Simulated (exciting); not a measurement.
# Core excitons at the Ag L₃ edge of Ag3SI, part 3 of 3

Wanted: the near-edge spectrum and the bound core excitons at the Ag L₃ edge of Ag3SI.

exciting sodium; X-ray absorption, core-level Bethe-Salpeter equation, exchange and statically screened direct term, Tamm-Dancoff, all-electron LAPW+lo LDA.

So far. Step 6 (Exchange alone): Maxima (height): 10.9 eV (0.94); the curve is highest at the end of the window. The spectrum is that of the independent-particle run within 1 %. Step 7 (Direct term alone): Maxima (height): 8.9 eV (1.00) and 16.6 eV (0.93). The spectrum is that of the singlet run within 1 %.

## Step 8: Coarser mesh

Changed against the first singlet run: k mesh from 3×3×3 to 2×2×2.

The input, input.xml:

```
<input>
  <title>Ag3SI</title>
  <structure speciespath="." autormt="false" epslat="1.0e-5">
    <crystal>
      <basevect>6.5038452570 3.7549968099 5.3103674153</basevect>
      <basevect>-6.5038452570 3.7549968099 5.3103674153</basevect>
      <basevect>0.0000000000 -7.5099936199 5.3103674153</basevect>
    </crystal>
    <species speciesfile="I.xml" rmt="2.300">
      <atom coord="0.5000000000 0.5000000000 0.5000000000"/>
    </species>
    <species speciesfile="Ag.xml" rmt="2.300">
      <atom coord="0.8895000000 0.0175000000 0.5300000000"/>
      <atom coord="0.0175000000 0.5300000000 0.8895000000"/>
      <atom coord="0.5300000000 0.8895000000 0.0175000000"/>
    </species>
    <species speciesfile="S.xml" rmt="2.300">
      <atom coord="0.0319000000 0.0319000000 0.0319000000"/>
    </species>
  </structure>
  <groundstate do="skip" xctype="LDA_PW" ngridk="3 3 3" rgkmax="7" gmaxvr="14" nempty="8" swidth="0.001" maxscl="100" epsengy="1e-5"/>
  <xs xstype="BSE" ngridk="2 2 2" ngridq="2 2 2" vkloff="0.097 0.273 0.493" rgkmax="7" nempty="43" gqmax="3" lmaxapwwf="5" lmaxemat="3" broad="0.04410" tevout="true">
    <energywindow intv="120.206 121.823" points="439"/>
    <screening screentype="full" nempty="71"/>
    <BSE xas="true" xasspecies="2" xasatom="1" xasedge="L3" bsetype="singlet" nstlxas="1 39"/>
    <qpointset>
      <qpoint>0 0 0</qpoint>
    </qpointset>
    <plan>
      <doonly task="xsgeneigvec"/>
      <doonly task="writepmatxs"/>
      <doonly task="scrgeneigvec"/>
      <doonly task="scrwritepmat"/>
      <doonly task="screen"/>
      <doonly task="scrcoulint"/>
    </plan>
  </xs>
</input>
```

The input, input.xml for the exchange start (cutoff and plan only):

```
  gqmax="2"
  <plan>
    <doonly task="exccoulint"/>
  </plan>
```

The input, input.xml for the last start (plan only):

```
  <plan>
    <doonly task="bse"/>
  </plan>
```

The run is started by

```sh
$ OMP_NUM_THREADS=1 mpirun -n 4 exciting
$ OMP_NUM_THREADS=1 mpirun -n 4 exciting
$ OMP_NUM_THREADS=4 exciting
```

Numbers of over 12 decimals in the logs are rounded to 6 here.

Log:

```text
| EXCITING SODIUM started for task xsgeneigvec ( 301)                          =
One-shot GS runs for BSE calculations
One-shot GS runs for k+qmt/2 grids
Info(xsgeneigvec): Generating eigenvectors for Q-point      1
Info(xsgeneigvec): Generation of eigenvectors finished
| EXCITING SODIUM started for task writepmatxs ( 320)                          =
Info(writepmatxs): Momentum matrix elements finished
| EXCITING SODIUM started for task scrgeneigvec ( 401)                         =
One-shot GS runs for BSE calculations
One-shot GS runs for k+qmt/2 grids
[...]
Info(setup_bse_block): Setting up RR part of hamiltonian
Info(setup_bse_block): Singlet spin state
Info(bse): Diagonalizing RR Hamiltonian (TDA)
Info(bse): Invoking Lapack routine ZHEEVR
      1248 eigen solutions found in the interval:
         i1=       1 i2=    1248
Info(bse): Writing excition energies and oscillator strengths to text file.
Info(makespectrum_dist): Making spectrum using formula for coupling with time reversed AR basis.
Info(makespectrum_dist): Using formalism for vanishing momentum transfer.
Info(writederived): Writing quantities derived from the macroscopic dielectric function.
Info(bselauncher): Spectrum finished for iqmt=  1
Info(bselauncher): All done for BSE type singlet
```

It took 4.7 min on 4 MPI ranks of Intel Xeon at 2.70GHz, shared host.

These settings are cheaper. The spectrum differs from the singlet run by 6 % r.m.s. The highest maximum lies at 10.4 eV (1.05), against 8.9 eV (1.00). The first bright state moves from 0.53 to 0.88 eV. The lowest bare transition of this run lies at 1.42 eV, against 0.85. A coarse mesh samples few band energies, and it inflates the long-range part of the attraction.

```
E (eV)  first run  this run
  -9.0       0.03      0.03
  -8.0       0.03      0.03
  -7.0       0.04      0.04
  -6.0       0.05      0.05
  -5.0       0.06      0.06
  -4.0       0.07      0.08
  -3.0       0.10      0.10
  -2.0       0.14      0.14
  -1.0       0.21      0.23
   0.0       0.39      0.42
   1.0       0.68      0.78
   2.0       0.83      0.97
   3.0       0.85      0.84
   4.0       0.90      0.82
   5.0       0.91      0.84
   6.0       0.90      0.85
   7.0       0.93      0.90
   8.0       0.97      0.97
   9.0       1.00      0.98
  10.0       1.00      1.04
  11.0       0.96      1.04
  12.0       0.92      0.99
  13.0       0.91      0.88
  14.0       0.89      0.83
  15.0       0.90      0.88
  16.0       0.92      0.93
  17.0       0.92      0.94
  18.0       0.88      0.88
  19.0       0.86      0.89
```

## Step 9: From independent particles to the full kernel

```
      level  curve passes 0.15 (eV)  highest maximum (eV)  its height
         IP                    -0.5                  10.9        0.94
        RPA                    -0.5                  10.9        0.94
direct only                    -1.7                   8.9        1.00
    singlet                    -1.7                   8.9        1.00
```

```
E (eV)    IP   RPA  direct only  singlet
  -9.0  0.02  0.02         0.03     0.03
  -8.0  0.03  0.03         0.03     0.03
  -7.0  0.03  0.03         0.04     0.04
  -6.0  0.04  0.04         0.05     0.05
  -5.0  0.04  0.04         0.06     0.06
  -4.0  0.05  0.05         0.07     0.07
  -3.0  0.07  0.07         0.10     0.10
  -2.0  0.09  0.09         0.14     0.14
  -1.0  0.12  0.12         0.21     0.21
   0.0  0.20  0.20         0.39     0.39
   1.0  0.35  0.35         0.68     0.68
   2.0  0.57  0.57         0.83     0.83
   3.0  0.67  0.67         0.85     0.85
   4.0  0.73  0.73         0.90     0.90
   5.0  0.78  0.78         0.91     0.91
   6.0  0.79  0.79         0.90     0.90
   7.0  0.79  0.79         0.93     0.93
   8.0  0.82  0.82         0.97     0.97
   9.0  0.88  0.88         1.00     1.00
  10.0  0.92  0.92         1.00     1.00
  11.0  0.94  0.94         0.96     0.96
  12.0  0.93  0.93         0.92     0.92
  13.0  0.93  0.93         0.91     0.91
  14.0  0.92  0.92         0.89     0.89
  15.0  0.93  0.93         0.90     0.90
  16.0  0.96  0.96         0.92     0.92
  17.0  1.01  1.01         0.92     0.92
  18.0  1.02  1.02         0.88     0.88
  19.0  1.02  1.02         0.86     0.86
```

## Step 10: What came out

```yaml
absorber_and_edge: Ag L₃, atom 2
surroundings: 2 S at 2.52 Å, 1 I at 3.02 Å and 1 I at 3.16 Å (4-fold, site symmetry 1)
first_bright_state: 0.53 eV from the Kohn–Sham onset, on this mesh
highest_maximum: 8.9 eV
cost_of_the_bse_run: 21 min on 4 MPI ranks of Intel Xeon at 2.70GHz, shared host; the last task ran on as many threads
```

**Reading.** Is a core exciton bound? Undecided on this mesh: the first bright state (over 5 % of the brightest) lies at 0.53 eV from the Kohn–Sham onset and at -0.32 eV from the lowest bare transition of its own mesh. Exchange alone changes the independent-particle spectrum by 0.0 % r.m.s. Leaving exchange out of the full kernel changes the spectrum by 0.0 % r.m.s. With 27 k points the binding energies are rough, and fine structure above the first lines is partly noise of the mesh. The kernel cutoff is low for a compact core orbital, so the effect of exchange is a lower bound. The zero comes from the unshifted 3×3×3 ground-state mesh; it is exact only where the band minimum lies on that mesh. The conduction states carry no spin here, so the exchange coupling to the spinor core hole is only partly held. This core level is treated alone, with no coupling to its spin–orbit partner. The Kohn–Sham onset, 3283 eV, is no photon energy (tabulated edge of the element: 3351 eV): the scale needs a rigid shift. No quasiparticle correction widens the gap or stretches the bands. Vibrations and energy-dependent lifetimes are left out. The structure is a published determination, not relaxed.

[Banner, clock and machine lines of the logs are left out without a mark of their own.]

[Logs are printed without paths, hosts, clocks, repeated set-up lines and the standing remarks that a program may print on its own settings, such as how far it seeks lower states.]

[Hosts, paths, dates, database ids (printed as entryN), source tags and the programs' standing remarks are cut or masked in the printed files.]
